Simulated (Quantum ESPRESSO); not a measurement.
## MgTe (P6_3mc): phonons against volume

Which modes of MgTe drive its thermal expansion?

Program: Quantum ESPRESSO 7.5. Level of theory: DFT PBE, scalar-relativistic, plane waves, SSSP efficiency pseudopotentials. Results are calculated unless marked as measured.

### Step 1. Starting point

The structure is hexagonal, space group P6_3mc (No. 186). The conventional cell has a = 4.520 Å, b = 4.520 Å, c = 7.330 Å, α = 90.00°, β = 90.00°, γ = 120.00°. Mg has 4 Te at 2.74 to 2.82 Å nearest. Te has 4 Mg at 2.74 to 2.82 Å nearest. Farther neighbours and most contacts between anions are not listed.

### Step 2. A first coarse run

Before spending time, one coarse run tells the gap and the pressure of the starting cell.

The input, probe.in:

```
&CONTROL
  calculation = 'scf'
  prefix      = 'x'
  outdir      = './tmp'
  pseudo_dir  = './pseudo'
  tprnfor     = .true.
  tstress     = .true.
  verbosity   = 'high'
/
&SYSTEM
  ibrav       = 0
  nat         = 4
  ntyp        = 2
  ecutwfc     = 60.0
  ecutrho     = 480.0
  occupations = 'smearing'
  smearing    = 'gaussian'
  degauss     = 0.01
/
&ELECTRONS
  conv_thr         = 1.0d-07
  mixing_beta      = 0.7
  electron_maxstep = 100
/
ATOMIC_SPECIES
 Mg     24.3050  Mg.upf
 Te    127.6000  Te.upf
CELL_PARAMETERS angstrom
     4.520000000    0.000000000    0.000000000
    -2.260000000    3.914434825    0.000000000
     0.000000000    0.000000000    7.330000000
ATOMIC_POSITIONS crystal
 Mg     0.333333333   0.666666667   0.000000000
 Mg     0.666666667   0.333333333   0.500000000
 Te     0.333333333   0.666666667   0.385000000
 Te     0.666666667   0.333333333   0.885000000
K_POINTS automatic
 6 6 4 0 0 0
```

Started as:

```bash
OMP_NUM_THREADS=1 mpirun -n 8 pw.x -nk 8 -in probe.in > probe.out
```

The program printed:

```text
Program PWSCF v.7.5

     This program is part of the open-source Quantum ESPRESSO suite
     for quantum simulation of materials; please cite
         "P. Giannozzi et al., J. Phys.:Condens. Matter 21 395502 (2009);
         "P. Giannozzi et al., J. Phys.:Condens. Matter 29 465901 (2017);
         "P. Giannozzi et al., J. Chem. Phys. 152 154105 (2020);
     in publications or presentations arising from this work. More details at

     file Mg.upf: wavefunction(s)  3S renormalized
     Message from routine setup:
     using ibrav=0 with symmetry is DISCOURAGED, use correct ibrav instead

     G-vector sticks info
     --------------------
     sticks:   dense  smooth     PW     G-vecs:    dense   smooth      PW
     Sum        2407    1201    349               155503    54909    8413

     Using Slab Decomposition

     bravais-lattice index     =            0
     lattice parameter (alat)  =       8.5416  a.u.
     unit-cell volume          =     875.2015 (a.u.)^3
     number of atoms/cell      =            4
     number of atomic types    =            2
     number of electrons       =        16.00
     number of Kohn-Sham states=           12
     kinetic-energy cutoff     =      60.0000  Ry
     charge density cutoff     =     480.0000  Ry
     scf convergence threshold =      1.0E-07
     mixing beta               =       0.7000
     number of iterations used =            8  plain     mixing
     Exchange-correlation= SLA  PW   PBE  PBE
                           (   1   4   3   4   0   0   0)

     celldm(1)=   8.541562  celldm(2)=   0.000000  celldm(3)=   0.000000
     celldm(4)=   0.000000  celldm(5)=   0.000000  celldm(6)=   0.000000

     crystal axes: (cart. coord. in units of alat)
               a(1) = (   1.000000   0.000000   0.000000 )
               a(2) = (  -0.500000   0.866025   0.000000 )
               a(3) = (   0.000000   0.000000   1.621681 )

     reciprocal axes: (cart. coord. in units 2 pi/alat)
               b(1) = (  1.000000  0.577350 -0.000000 )
               b(2) = (  0.000000  1.154701  0.000000 )
               b(3) = (  0.000000 -0.000000  0.616644 )

     PseudoPot. # 1 for Mg read from file:
     ./pseudo/Mg.upf
     Pseudo is Projector augmented-wave + core cor, Zval =  2.0
     Shape of augmentation charge: PSQ
     Using radial grid of 1129 points,  4 beta functions with:
                l(1) =   0
                l(2) =   0
                l(3) =   1
                l(4) =   1
     Q(r) pseudized with 0 coefficients

     PseudoPot. # 2 for Te read from file:
     ./pseudo/Te.upf
     Pseudo is Ultrasoft + core correction, Zval =  6.0
     Using radial grid of  891 points,  5 beta functions with:
                l(1) =   0
                l(2) =   0
                l(3) =   1
                l(4) =   1
                l(5) =   2
     Q(r) pseudized with  6 coefficients,  rinner =    1.800   1.800   1.800
                                                       1.800   1.800

     atomic species   valence    mass     pseudopotential
     Mg                2.00    24.30500     Mg( 1.00)
     Te                6.00   127.60000     Te( 1.00)

     12 Sym. Ops. (no inversion) found ( 6 have fractional translation)

                                    s                        frac. trans.

      isym =  1     identity

 cryst.   s( 1) = (     1          0          0      )
                  (     0          1          0      )
                  (     0          0          1      )

 cart.    s( 1) = (  1.0000000  0.0000000  0.0000000 )
                  (  0.0000000  1.0000000  0.0000000 )
                  (  0.0000000  0.0000000  1.0000000 )

      isym =  2     180 deg rotation - cart. axis [0,0,1]

 cryst.   s( 2) = (    -1          0          0      )    f =(  0.0000000 )
                  (     0         -1          0      )       (  0.0000000 )
                  (     0          0          1      )       (  0.5000000 )

 cart.    s( 2) = ( -1.0000000  0.0000000  0.0000000 )    f =( -0.0000000 )
                  (  0.0000000 -1.0000000  0.0000000 )       (  0.0000000 )
                  (  0.0000000  0.0000000  1.0000000 )       (  0.8108407 )

      isym =  3      60 deg rotation - cryst. axis [0,0,1]

 cryst.   s( 3) = (     1          1          0      )    f =(  0.0000000 )
                  (    -1          0          0      )       (  0.0000000 )
                  (     0          0          1      )       (  0.5000000 )

 cart.    s( 3) = (  0.5000000 -0.8660254  0.0000000 )    f =(  0.0000000 )
                  (  0.8660254  0.5000000  0.0000000 )       (  0.0000000 )
                  (  0.0000000  0.0000000  1.0000000 )       (  0.8108407 )

      isym =  4      60 deg rotation - cryst. axis [0,0,-1]

 cryst.   s( 4) = (     0         -1          0      )    f =(  0.0000000 )
                  (     1          1          0      )       ( -0.0000000 )
                  (     0          0          1      )       (  0.5000000 )

 cart.    s( 4) = (  0.5000000  0.8660254  0.0000000 )    f =(  0.0000000 )
                  ( -0.8660254  0.5000000  0.0000000 )       ( -0.0000000 )
                  (  0.0000000  0.0000000  1.0000000 )       (  0.8108407 )

      isym =  5     120 deg rotation - cryst. axis [0,0,1]

 cryst.   s( 5) = (     0          1          0      )
                  (    -1         -1          0      )
                  (     0          0          1      )

 cart.    s( 5) = ( -0.5000000 -0.8660254  0.0000000 )
                  (  0.8660254 -0.5000000  0.0000000 )
                  (  0.0000000  0.0000000  1.0000000 )

      isym =  6     120 deg rotation - cryst. axis [0,0,-1]

 cryst.   s( 6) = (    -1         -1          0      )
                  (     1          0          0      )
                  (     0          0          1      )

 cart.    s( 6) = ( -0.5000000  0.8660254  0.0000000 )
                  ( -0.8660254 -0.5000000  0.0000000 )
                  (  0.0000000  0.0000000  1.0000000 )

      isym =  7     inv. 180 deg rotation - cart. axis [0,1,0]

 cryst.   s( 7) = (     1          0          0      )    f =(  0.0000000 )
                  (    -1         -1          0      )       (  0.0000000 )
                  (     0          0          1      )       (  0.5000000 )

 cart.    s( 7) = (  1.0000000  0.0000000  0.0000000 )    f =(  0.0000000 )
                  (  0.0000000 -1.0000000  0.0000000 )       (  0.0000000 )
                  (  0.0000000  0.0000000  1.0000000 )       (  0.8108407 )

      isym =  8     inv. 180 deg rotation - cart. axis [1,0,0]

 cryst.   s( 8) = (    -1          0          0      )
[...]
occupation numbers
[...]
k = 0.0000-0.5774-0.3083 (  6860 PWs)   bands (ev):

[...]
occupation numbers
[...]
k = 0.1667 0.2887 0.0000 (  6869 PWs)   bands (ev):

[...]
occupation numbers
[...]
k = 0.1667 0.2887 0.1542 (  6889 PWs)   bands (ev):

[...]
occupation numbers
[...]
k = 0.1667 0.2887-0.3083 (  6874 PWs)   bands (ev):

[...]
occupation numbers
[...]
k = 0.1667 0.4811 0.0000 (  6867 PWs)   bands (ev):

[...]
occupation numbers
[...]
k = 0.1667 0.4811 0.1542 (  6859 PWs)   bands (ev):

[...]
occupation numbers
[...]
k = 0.1667 0.4811-0.3083 (  6848 PWs)   bands (ev):

    -7.0284  -7.0284  -0.5473  -0.5473   1.0385   1.0385   1.8701   1.8701
     6.3546   6.3546   7.4485   7.4485

     occupation numbers
     1.0000   1.0000   1.0000   1.0000   1.0000   1.0000   1.0000   1.0000
     0.0000   0.0000   0.0000   0.0000

          k = 0.3333 0.5774 0.0000 (  6852 PWs)   bands (ev):

    -6.9691  -6.9691  -0.1075  -0.1075   0.0741   1.0953   1.1588   1.1588
     6.0961   8.4505   8.4505   8.7113

     occupation numbers
     1.0000   1.0000   1.0000   1.0000   1.0000   1.0000   1.0000   1.0000
     0.0000   0.0000   0.0000   0.0000

          k = 0.3333 0.5774 0.1542 (  6849 PWs)   bands (ev):

    -6.9662  -6.9662  -0.3407  -0.3407   0.1899   0.8974   1.5856   1.5856
     6.5919   7.2408   7.2409   8.6329

     occupation numbers
     1.0000   1.0000   1.0000   1.0000   1.0000   1.0000   1.0000   1.0000
     0.0000   0.0000   0.0000   0.0000

          k = 0.3333 0.5774-0.3083 (  6912 PWs)   bands (ev):

    -6.9634  -6.9634  -0.5058  -0.5058   0.5057   0.5057   1.9826   1.9826
     6.4990   6.4990   7.7784   7.7785

     occupation numbers
     1.0000   1.0000   1.0000   1.0000   1.0000   1.0000   1.0000   1.0000
     0.0000   0.0000   0.0000   0.0000

     the Fermi energy is     4.0668 ev

!    total energy              =    -120.48689808 Ry
     estimated scf accuracy    <       0.00000005 Ry
     smearing contrib. (-TS)   =      -0.00000000 Ry
     internal energy E=F+TS    =    -120.48689808 Ry

     The total energy is F=E-TS. E is the sum of the following terms:
     one-electron contribution =       3.55323349 Ry
     hartree contribution      =       4.39627085 Ry
     xc contribution           =     -32.26554810 Ry
     ewald contribution        =     -33.59033927 Ry
     one-center paw contrib.   =     -62.58051504 Ry
      -> PAW hartree energy AE =       0.75725674 Ry
      -> PAW hartree energy PS =      -0.75551698 Ry
      -> PAW xc energy AE      =     -32.58648016 Ry
      -> PAW xc energy PS      =       1.29448289 Ry
      -> total E_H with PAW    =       4.39801060 Ry
      -> total E_XC with PAW   =     -63.55754537 Ry

     convergence has been achieved in   6 iterations

     Forces acting on atoms (cartesian axes, Ry/au):

     atom    1 type  1   force =     0.00000000    0.00000000    0.00920548
     atom    2 type  1   force =     0.00000000    0.00000000    0.00920548
     atom    3 type  2   force =     0.00000000    0.00000000   -0.00920548
     atom    4 type  2   force =     0.00000000    0.00000000   -0.00920548
     The non-local contrib.  to forces
     atom    1 type  1   force =     0.00000000    0.00000000    0.01235123
     atom    2 type  1   force =     0.00000000   -0.00000000    0.01235123
     atom    3 type  2   force =     0.00000000    0.00000000    0.00965116
     atom    4 type  2   force =     0.00000000    0.00000000    0.00965116
     The ionic contribution  to forces
     atom    1 type  1   force =     0.00000000   -0.00000000    0.03081038
     atom    2 type  1   force =    -0.00000000    0.00000000    0.03081038
     atom    3 type  2   force =     0.00000000   -0.00000000   -0.03081038
     atom    4 type  2   force =    -0.00000000    0.00000000   -0.03081038
     The local contribution  to forces
     atom    1 type  1   force =    -0.00000000    0.00000000   -0.03255365
     atom    2 type  1   force =     0.00000000   -0.00000000   -0.03255366
     atom    3 type  2   force =     0.00000001   -0.00000001    0.01131678
     atom    4 type  2   force =    -0.00000003    0.00000002    0.01131678
     The core correction contribution to forces
[...]
The Hubbard contrib.    to forces
     atom    1 type  1   force =     0.00000000    0.00000000    0.00000000
     atom    2 type  1   force =     0.00000000    0.00000000    0.00000000
     atom    3 type  2   force =     0.00000000    0.00000000    0.00000000
     atom    4 type  2   force =     0.00000000    0.00000000    0.00000000
     The SCF correction term to forces
     atom    1 type  1   force =     0.00000000   -0.00000000   -0.00000007
     atom    2 type  1   force =     0.00000000   -0.00000000   -0.00000007
     atom    3 type  2   force =     0.00000000   -0.00000000   -0.00004251
     atom    4 type  2   force =    -0.00000000    0.00000000   -0.00004251

     Total force =     0.018411     Total SCF correction =     0.000060

     Computing stress (Cartesian axis) and pressure

          total   stress  (Ry/bohr**3)                   (kbar)     P=       23.49
   0.00019090   0.00000000   0.00000000           28.08        0.00        0.00
   0.00000000   0.00019090   0.00000000            0.00       28.08        0.00
   0.00000000   0.00000000   0.00009734            0.00        0.00       14.32

     kinetic stress (kbar)   1231.65     -0.00      0.00
                               -0.00   1231.65      0.00
                                0.00      0.00   1246.51

     local   stress (kbar)   3839.11     -0.00      0.00
                               -0.00   3839.11     -0.00
                                0.00     -0.00   3827.91

     nonloc. stress (kbar)  -2605.79      0.00      0.00
                                0.00  -2605.79      0.00
                                0.00      0.00  -2608.55

     hartree stress (kbar)    238.61     -0.00     -0.00
                               -0.00    238.61      0.00
                               -0.00      0.00    261.71

     exc-cor stress (kbar)   3131.59      0.00      0.00
                                0.00   3131.59     -0.00
                                0.00     -0.00   3130.93

     corecor stress (kbar)  -3938.42     -0.00     -0.00
                               -0.00  -3938.42      0.00
                               -0.00      0.00  -3935.63

     ewald   stress (kbar)  -1868.67      0.00     -0.00
                                0.00  -1868.67      0.00
                               -0.00      0.00  -1908.57

     hubbard stress (kbar)      0.00      0.00      0.00
                                0.00      0.00      0.00
                                0.00      0.00      0.00

     DFT-D   stress (kbar)      0.00      0.00      0.00
[...]
XDM     stress (kbar)      0.00      0.00      0.00
[...]
dft-nl  stress (kbar)      0.00      0.00      0.00
                                0.00      0.00      0.00
                                0.00      0.00      0.00

     TS-vdW  stress (kbar)      0.00      0.00      0.00
                                0.00      0.00      0.00
                                0.00      0.00      0.00

     MDB     stress (kbar)      0.00      0.00      0.00
                                0.00      0.00      0.00
                                0.00      0.00      0.00

     3D-RISM stress (kbar)      0.00      0.00      0.00
                                0.00      0.00      0.00
                                0.00      0.00      0.00

     Writing all to output data dir ./tmp/x.save/ :
     XML data file, charge density, pseudopotentials, collected wavefunctions

   JOB DONE.
```

Elapsed: 6.3 s, on 8 MPI ranks of Arm Neoverse V2, shared host.

Numbers from this step:

- volume per atom: 32.42 Å³
- pressure: 2.349 GPa
- gap on the k-mesh: 2.558 eV

Force by atom:

| atom | x (eV/Å) | y (eV/Å) | z (eV/Å) | size |
| --- | --- | --- | --- | --- |
| Mg1 | 0.000 | 0.000 | 0.237 | 0.237 |
| Mg2 | 0.000 | 0.000 | 0.237 | 0.237 |
| Te3 | 0.000 | 0.000 | -0.237 | 0.237 |
| Te4 | 0.000 | 0.000 | -0.237 | 0.237 |

The start is under 2.3 GPa at this level and looks like an insulator or semiconductor on this mesh.

(Part 1 of 9 ends here.)

[Logs are printed without paths, hosts, clocks, repeated set-up lines and the standing remarks that a program may print on its own settings, such as how far it seeks lower states.]

[Hosts, paths, dates, database ids (printed as entryN), source tags and the programs' standing remarks are cut or masked in the printed files.]

[A step with changed settings may run another functional than the one named; its input shows which.]

[Of the runs on displaced cells, only some may be shown.]
